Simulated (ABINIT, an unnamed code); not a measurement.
# Do two plane-wave codes agree on Sr2H6Ru (Fm-3m)?, part 2 of 3

Aim: repeat a many-body step on Sr2H6Ru (Fm-3m) in a second program.

ABINIT 10.8.3 and the unnamed code; LDA and many-body steps on it, plane waves. Known limits of the many-body steps: not at the basis limit; no spin polarisation; d states lean on the start; no spin-orbit coupling; coarse k mesh.

So far. Step 3 (Screening, 2×2×2 mesh, 93 bands, screening to 114.3 eV): Local fields lower ε∞ by 18 %. On a Γ-centred mesh this coarse the value itself is usually too large, while a short band sum pulls it down. Step 4 (ABINIT, norm-conserving, Godby-Needs plasmon pole): The gap on the mesh goes from 2.09 eV to 3.26 eV, a correction of +1.16 eV.

### Step 6. ABINIT, norm-conserving, contour deformation

This step: G0W0 on LDA, plane waves, norm-conserving pseudopotentials.

run.abi reads:

```
acell 3*1.0 Angstrom
rprim 
  0.000000000000 3.800000000000 3.800000000000
  3.800000000000 0.000000000000 3.800000000000
  3.800000000000 3.800000000000 -0.000000000000
ntypat 3
znucl 38 1 44
natom 9
typat 1 1 2 2 2 2 2 2 3
xred 
  0.250000000000 0.250000000000 0.250000000000
  0.750000000000 0.750000000000 0.750000000000
  0.777000000000 0.223000000000 0.223000000000
  0.223000000000 0.777000000000 0.223000000000
  0.223000000000 0.777000000000 0.777000000000
  0.777000000000 0.223000000000 0.777000000000
  0.223000000000 0.223000000000 0.777000000000
  0.777000000000 0.777000000000 0.223000000000
  0.000000000000 0.000000000000 0.000000000000
pp_dirpath "pseudos"
pseudos "Sr.upf, H.upf, Ru.upf"
ecut 40
ngkpt 2 2 2
nshiftk 1
shiftk 0 0 0
kptopt 1
chksymbreak 0
istwfk *1
occopt 1
irdwfk 1
optdriver 4
nband 93
gwcalctyp 2
ecutsigx 40
symsigma 1
nkptgw 2
kptgw 
  0.0000000000 0.0000000000 0.0000000000
  0.5000000000 0.5000000000 0.0000000000
bdgw 
  19 23
  20 23
ecuteps 4.2
irdscr 1
indata_prefix "in"
outdata_prefix "out"
tmpdata_prefix "tmp"
```

Launch:

```bash
$ OMP_NUM_THREADS=1 mpirun -n 4 abinit run.abi > log
```

Log:

```text
.Version 10.8.3 of ABINIT. v10.8.2 released Aug 2026.

 Symmetries : space group Fm -3 m (#225); Bravais cF (face-center cubic)
[... echo of the input left out ...]
== DATASET  1 ==================================================================
-   mpi_nproc: 4, omp_nthreads: 1 (-1 if OMP is not activated)

--- !DatasetInfo
iteration_state: {dtset: 1, }
dimensions: {natom: 9, nkpt: 3, mband: 93, nsppol: 1, nspinor: 1, nspden: 1, mpw: 8952, }
cutoff_energies: {ecut:  40.0, pawecutdg:  -1.0, }
electrons: {nelect:   4.20000000E+01, charge:   0.00000000E+00, occopt:   1.00000000E+00, tsmear:   1.00000000E-02, }

 SIGMA: Calculation of the GW corrections

 Based on a program developped by R.W. Godby, V. Olevano, G. Onida, and L. Reining.
 Incorporated in ABINIT by V. Olevano, G.-M. Rignanese, and M. Torrent.
.Using double precision arithmetic ; gwpc =  8

[... cell and pseudopotentials left out ...]
--------------------------------------------------------------------------------

 ==== K-mesh for the wavefunctions ====
 Number of points in the irreducible wedge :     3
[... list of points left out ...]
 Together with 48 symmetry operations and time-reversal symmetry
 yields     8 points in the full Brillouin Zone.

 ==== Q-mesh for screening function ====
 Number of points in the irreducible wedge :     3
[... list of points left out ...]
 Together with 48 symmetry operations and time-reversal symmetry
 yields     8 points in the full Brillouin Zone.

 vcoul_init : cutoff-mode = AUXILIARY_FUNCTION
 q-points for optical limit:   1
     1)      0.000010    0.000020    0.000030
 setmesh: FFT mesh size selected  =    60x   60x   60
          total number of points  =       216000

 Number of electrons calculated from density =   42.0000; Expected =   42.0000
[...]
number of omega for Sigma on real axis              0
 max omega for Sigma on real axis  [eV]           0.00
 zcut for avoiding poles [eV]                     0.10

 EPSILON^-1 parameters (SCR file):
 dimension of the eps^-1 matrix on file            307
 dimension of the eps^-1 matrix used               307
 number of plane-waves for wavefunctions          8873
 number of bands                                    93
 number of q-points in IBZ                           3
 number of frequencies                              24
 number of real frequencies                         16
 number of imag frequencies                          8

 matrix elements of self-energy operator (all in [eV])

 Perturbative Calculation

--- !SelfEnergy_ee
iteration_state: {dtset: 1, }
kpoint     : [   0.000,    0.000,    0.000, ]
spin       : 1
KS_gap     :    3.716
QP_gap     :    5.107
Delta_QP_KS:    1.391
data: !SigmaeeData |
     Band     E0 <VxcDFT>   SigX SigC(E0)      Z dSigC/dE  Sig(E)    E-E0       E
       19   4.731 -18.587 -21.930   3.880   0.737  -0.357 -18.192   0.396   5.126
       19   0.000   0.000   0.000   0.000   0.000   0.000   0.000   0.000   0.000
       20   4.731 -18.587 -21.930   3.880   0.737  -0.357 -18.192   0.396   5.126
[...]
--- !SelfEnergy_ee
iteration_state: {dtset: 1, }
kpoint     : [   0.500,    0.500,    0.000, ]
spin       : 1
KS_gap     :    2.154
QP_gap     :    3.260
Delta_QP_KS:    1.106
data: !SigmaeeData |
     Band     E0 <VxcDFT>   SigX SigC(E0)      Z dSigC/dE  Sig(E)    E-E0       E
[...]
23   8.111 -10.143  -4.778  -3.453   0.810  -0.235  -8.595   1.548   9.658
       23   0.000   0.000   0.000   0.000   0.000   0.000   0.000   0.000   0.000

== END DATASET(S) ==============================================================
================================================================================

 -outvars: echo values of variables after computation  --------
           etotal      0.0000000000E+00
            nband          93
             nkpt           3
          spgroup         225
 [... the other variables as echoed above ...]

 Calculation completed.
```

Hardware: 4 MPI ranks of AMD EPYC 7571, shared host.

This step gave:

```
G0W0 gap on the points computed              : 3.224 eV
starting gap on the mesh                     : 2.093 eV
k of the valence top                         : 0, 0, 0
k of the conduction bottom                   : 0.5, 0.5, 0
Z at the valence top                         : 0.737
Z at the conduction bottom                   : 0.795
least direct G0W0 gap on the computed points : 3.259 eV
```

Against G0W0 in ABINIT (2×2×2 mesh, 93 bands, screening to 114.3 eV, Godby-Needs plasmon pole), the gap moves by −0.033 eV.

### Step 7. The unnamed code, norm-conserving, Godby-Needs plasmon pole

This step: unnamed code; G0W0 on LDA, plane waves, norm-conserving pseudopotentials.

G0W0 replaces the xc potential by the self-energy, built once from these orbitals. Only a window of levels is corrected, while the sums run over the empty bands that the input names.

input.yaml reads:

```yaml
crystal:
  lattice:
    - [0.0, 3.8, 3.8]
    - [3.8, 0.0, 3.8]
    - [3.8, 3.8, 0.0]
  atoms:
    - { symbol: Sr, position: [0.25, 0.25, 0.25] }
    - { symbol: Sr, position: [0.75, 0.75, 0.75] }
    - { symbol: H, position: [0.777, 0.223, 0.223] }
    - { symbol: H, position: [0.223, 0.777, 0.223] }
    - { symbol: H, position: [0.223, 0.777, 0.777] }
    - { symbol: H, position: [0.777, 0.223, 0.777] }
    - { symbol: H, position: [0.223, 0.223, 0.777] }
    - { symbol: H, position: [0.777, 0.777, 0.223] }
    - { symbol: Ru, position: [0.0, 0.0, 0.0] }
kpoints:
  mp_grid: { grid: [2, 2, 2] }
hamiltonian:
  xc: lda
  pseudopotentials: { kind: nc, accuracy: standard }
scf:
  occupations: { method: fixed }
gw:
  n_empty_bands: 72
  ecut_chi: 114.29
  qp_bands: [v2, c2]
  qp_kpoints: [[0.0, 0.0, 0.0], [0.5, 0.5, 0.0]]
  screening: { model: godby_needs }
  pair_densities: pseudo
  plasmon_pole_fit_frequency: 22.9716
basis:
  ecutwfc: 1088.46
```

Launch:

```bash
$ dft run input.yaml --threads 4 --pin off --max-ram 5529MiB --backend cpu --events-out ev --progress --plain --runs-dir out
```

Log:

```text
Warning: basis.ecutwfc = 1088.46 eV is below the records' recommended 1197.300995 eV, and the density's cutoff is lower with it unless basis.ecutrho_ratio is high enough to keep the records' density cutoff: compare with a run at a higher cutoff
Engine: dft, x86_64-unknown-linux-gnu
Pseudopotentials: kind: nc
Pseudopotential: Sr, nc, valence charge 10, recommended cutoff 925.187132 eV (normal), Sr.nc.paw (PseudoDojo's, or run here from an input of PseudoDojo's; its table is named by hamiltonian.pseudopotentials.accuracy)
Pseudopotential: H, nc, valence charge 1, recommended cutoff 1006.821291 eV (normal), H.nc.paw (PseudoDojo's, or run here from an input of PseudoDojo's; its table is named by hamiltonian.pseudopotentials.accuracy)
Pseudopotential: Ru, nc, valence charge 16, recommended cutoff 1197.300995 eV (normal), Ru.nc.paw (PseudoDojo's, or run here from an input of PseudoDojo's; its table is named by hamiltonian.pseudopotentials.accuracy)
Functional definition: SPW92
  exchange = slater_x
  correlation = pw_c
Crystal: 9 atoms, lattice volume = 109.744 Å³
Basis set: ecut = 1088.46 eV, 8873 PW (Γ)
Bands: 30, of which v1, the nominal top of the filled ones, is band 21 counted from 1 (20 counted from 0)
Symmetry: 48 space group operations
Space group: Fm-3m (ITA 225), of the structure as read, at distance tolerance 4.8e-5 Å
k-points: 3 of 8
Non-local potential: Sr, projectors of the file, l = 0: 2, l = 1: 2, l = 2: 2
Non-local potential: H, projectors of the file, l = 0: 2, l = 1: 1
Non-local potential: Ru, projectors of the file, l = 0: 2, l = 1: 2, l = 2: 2
Initial density: superposition of atomic densities (chi_scale 0.1, normalization cell, long waves kept (reshape's long-wave potential 0.00 eV rms))
Initial wavefunctions: pseudopotential atomic-orbital guess
Functional: x = slater, c = lda
SCF iter   1: F=—  HF=-4723.732314 eV  |F-HF|=—  |Δ(HF+E_count)|=         —  Δρ=1.57e-1  dr2=3.83e1  ethr=3.10e-3  ⟨swp⟩=5.7  Hψ=421  notcnv=0  defer=15
preconditioner: auto → none  [insulator: Δε(μ)=1.095 eV  Ē_g=13.100 eV  n_scr=14 (ndim 8)  ℏωp=19.4 eV  f_vac=0.000  ε∞_Penn≈3.2]
SCF iter   2: F=—  HF=-4734.554256 eV  |F-HF|=—  |Δ(HF+E_count)|=    1.08e1  Δρ=2.00e-1  dr2=8.07e1  ethr=3.10e-3  ⟨swp⟩=4.7  Hψ=381  notcnv=0  defer=21
SCF iter   3: F=—  HF=-4718.902879 eV  |F-HF|=—  |Δ(HF+E_count)|=    1.57e1  Δρ=7.31e-2  dr2=1.24e1  ethr=3.10e-3  ⟨swp⟩=4.7  Hψ=233  notcnv=0  defer=15
SCF iter   4: F=—  HF=-4718.034927 eV  |F-HF|=—  |Δ(HF+E_count)|=   8.68e-1  Δρ=6.03e-2  dr2=9.51e0  ethr=3.10e-3  ⟨swp⟩=5.3  Hψ=239  notcnv=0  defer=19
SCF iter   5: F=—  HF=-4717.189755 eV  |F-HF|=—  |Δ(HF+E_count)|=   8.45e-1  Δρ=4.02e-2  dr2=4.30e0  ethr=3.10e-3  ⟨swp⟩=2.3  Hψ=124  notcnv=0  defer=19
SCF iter   6: F=—  HF=-4716.532089 eV  |F-HF|=—  |Δ(HF+E_count)|=   6.58e-1  Δρ=9.99e-3  dr2=2.63e-1  ethr=3.10e-3  ⟨swp⟩=3.0  Hψ=126  notcnv=0  defer=20
SCF iter   7: F=—  HF=-4716.487501 eV  |F-HF|=—  |Δ(HF+E_count)|=   4.46e-2  Δρ=1.85e-3  dr2=9.00e-3  ethr=6.25e-4  ⟨swp⟩=2.3  Hψ=114  notcnv=0  defer=21
SCF iter   8: F=—  HF=-4716.486882 eV  |F-HF|=—  |Δ(HF+E_count)|=   6.18e-4  Δρ=1.72e-4  dr2=4.59e-5  ethr=2.14e-5  ⟨swp⟩=3.0  Hψ=117  notcnv=0  defer=21
SCF iter   9: F=—  HF=-4716.486896 eV  |F-HF|=—  |Δ(HF+E_count)|=   1.42e-5  Δρ=9.64e-5  dr2=2.59e-5  ethr=1.09e-7  ⟨swp⟩=2.7  Hψ=133  notcnv=0  defer=21
SCF iter  10: F=—  HF=-4716.486892 eV  |F-HF|=—  |Δ(HF+E_count)|=   4.56e-6  Δρ=1.64e-5  dr2=8.13e-7  ethr=6.17e-8  ⟨swp⟩=2.3  Hψ=104  notcnv=0  defer=21
SCF iter  11: F=-4716.486892 eV  HF=-4716.486892 eV  |F-HF|=4.49e-9  |Δ(HF+E_count)|=   1.59e-7  Δρ=2.27e-6  dr2=5.63e-9  ethr=2.38e-10  ⟨swp⟩=15.0  Hψ=626  notcnv=0
SCF 1 converged in 11 iterations: F = -4716.486892 eV  dr2 = 5.63e-9
NSCF: frozen V_eff on 3 k-points
G₀W₀ screening: q 1/3
[... further progress lines ...]
NSCF: frozen V_eff on 1 k-points
NSCF: frozen V_eff on 1 k-points
SCF converged after 11 iterations
Free energy (F): -4716.486892 eV
Harris-Foulkes:  -4716.486892 eV  (|F-HF|=4.49e-9)
Internal energy: -4716.486892 eV  (E = F + TS)
E sigma→0 (E₀):  -4716.486892 eV
Fermi energy:    6.426022 eV
--- Per-component energies (eV) ---
  E_band       = -474.045051
  E_kinetic    = 1474.310840
  E_local      = -4157.490452  (includes V_loc(G=0)·N_el)
  E_nonlocal   = 474.551670
  E_hartree    = 1264.434253
  E_xc         = -974.866277
  E_vxc        = -794.289573  (∫ρ·V_xc dr)
  E_ewald      = -2797.426925
  E_smearing   = -0.000000  (= −TS)
  E_closure    = -0.000000  (closes the sum)
  Σ components = -4716.486892   (vs F -4716.486892, Δ=0.00e0)
--- Band table (eV) ---
  k-point 0: bands = [... 17 lower, 4.3718, 6.4260, 6.4260, 6.4260, 10.1619, 10.1619, 11.1447, 13.8453, ... 5 higher]
  k-point 1: bands = [... 17 lower, 5.1220, 6.1128, 6.3441, 6.3441, 10.2174, 10.2174, 10.5018, 11.3444, ... 5 higher]
  k-point 2: bands = [... 17 lower, 5.1180, 5.8156, 6.3660, 6.3660, 8.5328, 9.8410, 10.5526, 11.3049, ... 5 higher]
--- G₀W₀: ω_p = 22.9716 eV, 8 q-points, 72 empty bands' worth ---
  eigenvalues of the whole cell's RPA ε∞ on this k-mesh (on a slab, of 1 + 4πα/V) = 4.5975, 4.5975, 4.5975; static W/v taken at q = 0 is 0.217507
  GN-PPA: 269916/732677 pairs with Re ω̃² < 0 across q-mesh
  bands read: the sum over 93 bands ends inside a degenerate multiplet in 1 slot, whose members it reads at an even weight; the widest, k=0: bands 93 to 95 (counted from 1) at 1/3 each
    ik  band        ε_KS         Σx   Σc(E_QP)       V_xc       Z   E_QP_lin       E_QP  E_QP is
     0    20      6.4260   -22.6951     4.1301   -18.6244  0.7757     6.4854     6.4854  root
     0    21      6.4260   -22.6951     4.1301   -18.6244  0.7757     6.4854     6.4854  root
     0    22     10.1619    -8.1443    -4.1063   -13.8436  0.8119    11.7716    11.7548  root
     0    23     10.1619    -8.1443    -4.1063   -13.8436  0.8119    11.7716    11.7548  root
     2    20      6.3660   -22.5059     4.0946   -18.4942  0.7755     6.4488     6.4489  root
     2    21      6.3660   -22.5059     4.0946   -18.4942  0.7755     6.4488     6.4489  root
     2    22      8.5328    -8.9191    -3.4619   -13.6765  0.8129     9.8394     9.8284  root
     2    23      9.8410    -4.7723    -4.0550   -10.1398  0.8287    11.1638    11.1534  root
```

The job ended after 11 s (4 threads; peak memory 0.61 GiB; 37 s of CPU time).

The column dr2 measures how far the density is from self-consistency, as an energy; F and HF (Harris–Foulkes) agree once it is small.

Numbers from this step:

- G0W0 gap on the points computed: 3.343 eV
- starting gap on the mesh: 2.107 eV
- Z at the valence top: 0.7757
- Z at the conduction bottom: 0.8129
- k of the valence top: 0, 0, 0
- k of the conduction bottom: 0, -0.5, -0.5
- gap by the linearised equation: 3.354 eV

Against G0W0 in ABINIT (2×2×2 mesh, 93 bands, screening to 114.3 eV, Godby-Needs plasmon pole), the gap moves by +0.086 eV.

(Part 2 of 3 ends here.)

[Paths, hosts, dates, memory and timing lines, banners, echoed tables and standing remarks are left out of the program output.]

[Logs are printed without paths, hosts, clocks, repeated set-up lines and the standing remarks that a program may print on its own settings, such as how far it seeks lower states.]

[Runs of the session that timed out or met a known fault of the program may be left out.]

[Hosts, paths, dates, database ids (printed as entryN), source tags and the programs' standing remarks are cut or masked in the printed files.]

[G0W0 gaps are taken among the corrected bands and points alone; a level outside them can change the order at an edge.]

[Where the unnamed code stands beside ABINIT at settings called matched, ABINIT's density can come from a denser mesh and the files from another edition; pairs whose starting gaps differed by over 0.03 eV were left out, so agreement reads better than it is.]
